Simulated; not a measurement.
# Bands, cutoff and cost in G0W0 for InS (Pnnm)

Wanted: a G0W0 gap for InS (Pnnm) that is converged in bands and cutoff, or an estimate of the limit.

Method: G0W0 on LDA, plane waves, PAW.

Report form: the programs' logs are mostly left out.

The database entry behind the starting cell differs from later determinations by our own check (old, unrefined inner coordinates), so it need not match the best structure at ambient conditions.

## Step 1: Set-up

Symmetry: Pnnm, No. 58, orthorhombic system. Conventional cell: a = 4.443 Å, b = 10.642 Å, c = 3.940 Å, α = 90.00°, β = 90.00°, γ = 90.00°. Nearest to In lie 3 S at 2.56 to 2.58 Å and 1 In at 2.80 Å. S has 3 In at 2.56 to 2.58 Å nearest. Farther neighbours and most contacts between anions are not listed.

The cell and positions come from the Crystallography Open Database and are kept as given unless a step says otherwise. The default PAW set here is soft_2. Its files were made with PBE.

## Step 2: 167 empty bands, screening to 54 eV

Now the one-shot GW correction: screening in the RPA, then the self-energy of the levels asked for.

Contents of input.yaml:

```yaml
crystal:
  lattice:
    - [4.443, 0.0, 0.0]
    - [0.0, 10.642, 0.0]
    - [0.0, 0.0, 3.94]
  atoms:
    - { symbol: In, position: [0.125, 0.121, 0.0] }
    - { symbol: In, position: [0.875, 0.879, 0.0] }
    - { symbol: In, position: [0.625, 0.379, 0.5] }
    - { symbol: In, position: [0.375, 0.621, 0.5] }
    - { symbol: S, position: [0.995, 0.355, 0.0] }
    - { symbol: S, position: [0.005, 0.645, 0.0] }
    - { symbol: S, position: [0.495, 0.145, 0.5] }
    - { symbol: S, position: [0.505, 0.855, 0.5] }
kpoints:
  mp_grid: { grid: [4, 2, 4] }
hamiltonian:
  xc: lda
scf:
  occupations: { method: fixed }
gw:
  n_empty_bands: 167
  ecut_chi: 54
  qp_bands: [v2, c2]
  qp_kpoints: band_edges
  screening: { model: contour_deformation }
```

Launch:

```
dft run input.yaml --threads 3 --pin off --max-ram 92160MiB --backend cuda --events-out ev --progress --plain --runs-dir out --devices 1 --max-vram 13GiB  # rebuilt from the run's record
```

It took 18 s on 1 × NVIDIA H100 80GB HBM3 (shared by 6 runs) with 3 threads of AMD EPYC 7R13 (Zen 3), shared host; peak memory 1.4 GiB; 25 s of CPU time.

This step gave:

| Item | Value |
| --- | --- |
| bands summed | 205 |
| RPA ε∞ on this mesh (eigenvalues) | 9.123, 9.435, 16.32 |
| plane waves in the screening matrix | 181 |
| q-points in the mesh | 32 |
| G0W0 gap on the mesh | 1.670 eV |
| k of the valence top | -0.5, -0.5, 0 |
| k of the conduction bottom | 0, -0.5, 0 |
| starting gap on the mesh | 1.026 eV |
| Z at the valence top | 0.7558 |
| Z at the conduction bottom | 0.7672 |
| least direct G0W0 gap on the computed points | 2.422 eV |

The gap on the mesh goes from 1.03 eV to 1.67 eV, a correction of +0.64 eV, though a band edge has moved to another state.

## Step 3: 474 empty bands, screening to 108 eV

Bands and screening cutoff are moved together, since each hides the error of the other.

Changes to input.yaml since step 2:

```diff
@@ -21,4 +21,4 @@
 gw:
-  n_empty_bands: 167
-  ecut_chi: 54
+  n_empty_bands: 474
+  ecut_chi: 108
   qp_bands: [v2, c2]
```

Wall time 28 s (1 × NVIDIA H100 80GB HBM3 (shared by 6 runs) with 3 threads); peak memory 2.3 GiB.

This step gave:

* bands summed: 512
* RPA ε∞ on this mesh (eigenvalues): 9.072, 9.362, 16.20
* plane waves in the screening matrix: 475
* q-points in the mesh: 32
* G0W0 gap on the mesh: 1.680 eV
* k of the valence top: -0.5, -0.5, 0
* k of the conduction bottom: 0, -0.5, 0
* starting gap on the mesh: 1.026 eV
* Z at the valence top: 0.7504
* Z at the conduction bottom: 0.7622
* least direct G0W0 gap on the computed points: 2.474 eV

Against the run with 4×2×4 mesh, 167 empty bands, screening to 54 eV, the gap moves by +0.011 eV.

## Step 4: 1021 empty bands, screening to 180 eV

Changes to input.yaml since step 3:

```diff
@@ -21,4 +21,4 @@
 gw:
-  n_empty_bands: 474
-  ecut_chi: 108
+  n_empty_bands: 1021
+  ecut_chi: 180.0
   qp_bands: [v2, c2]
```

Wall time 59 s (1 × NVIDIA H100 80GB HBM3 (shared by 6 runs) with 3 threads); peak memory 5 GiB.

Numbers from this step:

```
bands summed                                 : 1059
RPA ε∞ on this mesh (eigenvalues)            : 9.066, 9.348, 16.19
plane waves in the screening matrix          : 1043
G0W0 gap on the mesh                         : 1.677 eV
k of the valence top                         : -0.5, -0.5, 0
k of the conduction bottom                   : 0, -0.5, 0
starting gap on the mesh                     : 1.026 eV
least direct G0W0 gap on the computed points : 2.507 eV
```

Against the run with 4×2×4 mesh, 474 empty bands, screening to 108 eV, the gap moves by −0.003 eV.

## Step 5: Changing the frequency model: 4×2×4 mesh, 1021 empty bands, screening to 180 eV, plasmon pole

A plasmon pole stands in for the full frequency dependence of the screening; this run shows what that costs in accuracy.

Changes to input.yaml since step 4:

```diff
@@ -25,2 +25,2 @@
   qp_kpoints: band_edges
-  screening: { model: contour_deformation }
+  screening: { model: godby_needs }
```

Elapsed: 1.7 min, on 1 × NVIDIA H100 80GB HBM3 (shared by 6 runs) with 3 threads; peak memory 5.6 GiB; 3.5 min of CPU time.

Numbers from this step:

```yaml
bands_summed: 1059
plasmon_pole_fit_frequency: 23.72 eV
rpa_eps_infinity_on_this_mesh_eigenvalues: 9.066, 9.348, 16.19
plane_waves_in_the_screening_matrix: 1043
g0w0_gap_on_the_mesh: 1.694 eV
k_of_the_valence_top: -0.5, -0.5, 0
k_of_the_conduction_bottom: 0, -0.5, 0
starting_gap_on_the_mesh: 1.026 eV
least_direct_g0w0_gap_on_the_computed_points: 2.524 eV
```

Against the run with 4×2×4 mesh, 1021 empty bands, screening to 180 eV, the gap moves by +0.017 eV.

## Step 6: Changing the files and raising the bands: 4×2×4 mesh, 1514 empty bands, screening to 234 eV, hard PAW files

Other atomic data (hard PAW) test the pseudisation: the cutoff goes from 420 to 710 eV and the valence electrons from 76 to 108, which opens shells that were frozen. Bands and screening cutoff change too, so the step is no clean test of the files.

Changes to input.yaml since step 5:

```diff
@@ -18,2 +18,3 @@
   xc: lda
+  pseudopotentials: { kind: paw, source: dft }
 scf:
@@ -21,6 +22,6 @@
 gw:
-  n_empty_bands: 1021
-  ecut_chi: 180.0
+  n_empty_bands: 1514
+  ecut_chi: 234.0
   qp_bands: [v2, c2]
   qp_kpoints: band_edges
-  screening: { model: godby_needs }
+  screening: { model: contour_deformation }
```

The job ended after 4.1 min (1 × NVIDIA H100 80GB HBM3 (shared by 6 runs) with 3 threads; peak memory 12 GiB).

Numbers from this step:

| Property | Result |
| --- | --- |
| bands summed | 1568 |
| RPA ε∞ on this mesh (eigenvalues) | 9.063, 9.347, 16.18 |
| plane waves in the screening matrix | 1525 |
| G0W0 gap on the mesh | 1.677 eV |
| k of the valence top | -0.5, -0.5, 0 |
| k of the conduction bottom | 0, -0.5, 0 |
| starting gap on the mesh | 1.026 eV |
| least direct G0W0 gap on the computed points | 2.517 eV |

Against the run with 4×2×4 mesh, 1021 empty bands, screening to 180 eV, the gap moves by +0.0001 eV.

## Step 7: Convergence and cost

Times are wall times on 1 × NVIDIA H100 80GB HBM3 (shared by 6 runs) with 3 threads of AMD EPYC 7R13 (Zen 3), shared host, good to a factor of about two.

| mesh | files | frequency | bands summed | cutoff (eV) | start (eV) | G0W0 (eV) | time | host memory (GiB) |
| --- | --- | --- | --- | --- | --- | --- | --- | --- |
| 4×2×4 | default PAW | contour deformation | 205 | 54 | 1.026 | 1.670 | 18 s | 1.4 |
| 4×2×4 | default PAW | contour deformation | 512 | 108 | 1.026 | 1.680 | 28 s | 2.3 |
| 4×2×4 | default PAW | contour deformation | 1059 | 180 | 1.026 | 1.677 | 59 s | 5.0 |
| 4×2×4 | default PAW | plasmon pole | 1059 | 180 | 1.026 | 1.694 | 1.7 min | 5.6 |
| 4×2×4 | hard PAW | contour deformation | 1568 | 234 | 1.026 | 1.677 | 4.1 min | 12 |

How the two edges are built up, in eV (the quasiparticle level is the starting level plus Σx plus Σc less Vxc):

| run | edge | start | Σx | Σc | Vxc | Z | QP |
| --- | --- | --- | --- | --- | --- | --- | --- |
| 205 bands | valence top | 7.33 | -16.80 | 1.55 | -15.43 | 0.76 | 7.50 |
| 205 bands | conduction bottom | 8.41 | -11.49 | -2.75 | -15.00 | 0.77 | 9.17 |
| 512 bands | valence top | 7.33 | -16.80 | 1.17 | -15.43 | 0.75 | 7.13 |
| 512 bands | conduction bottom | 8.41 | -11.49 | -3.11 | -15.00 | 0.76 | 8.81 |
| 1059 bands | valence top | 7.33 | -16.80 | 0.98 | -15.43 | 0.75 | 6.94 |
| 1059 bands | conduction bottom | 8.41 | -11.49 | -3.31 | -15.00 | 0.76 | 8.62 |

 Where G0W0 reorders the edges (205 bands, 512 bands and 1059 bands), the two states listed lie further apart at the start than the starting gap.

## Step 8: Outcome

| Item | Value |
| --- | --- |
| 205 bands, 54 eV | 1.670 eV |
| 512 bands, 108 eV | 1.680 eV |
| 1059 bands, 180 eV | 1.677 eV |
| mesh and start | 4×2×4, LDA |

From 205 to 1059 bands the gap moves by +0.01 eV while the time grows 3.2-fold. Σc changes by −0.56 eV at the valence top and −0.55 eV at the conduction bottom, so the levels themselves move more than the gap between them. The gap turns back along the series, so no limit is drawn from it. The plasmon-pole model gives +0.02 eV against contour deformation, 3 % of the correction, and saved no time in this program. With hard PAW files and 1568 bands the gap is 1.68 eV. The 4×2×4 mesh misses a band edge: over a band path and its finer mesh (run apart) the LDA gap is 0.51 eV, so the G0W0 gap over the zone may lie about 0.51 eV below its value on the mesh. The 4×2×4 mesh is coarse for this cell (its supercell is 16 Å along the shortest edge). The RPA ε∞ on it, from the LDA start, is 9.07, 9.35 and 16.19; such meshes misread the long-range screening, most where the gap is narrow. The many-body steps are scalar-relativistic: spin-orbit coupling is not in them.

[Paths, hosts, dates, memory and timing lines, banners, echoed tables and standing remarks are left out of the program output.]

[Logs are printed without paths, hosts, clocks, repeated set-up lines and the standing remarks that a program may print on its own settings, such as how far it seeks lower states.]

[Runs of the session that timed out or met a known fault of the program may be left out.]

[Cells called generated may have been cut or substituted from an entry of the Crystallography Open Database or the Materials Project.]

[Hosts, paths, dates, database ids (printed as entryN), source tags and the programs' standing remarks are cut or masked in the printed files.]
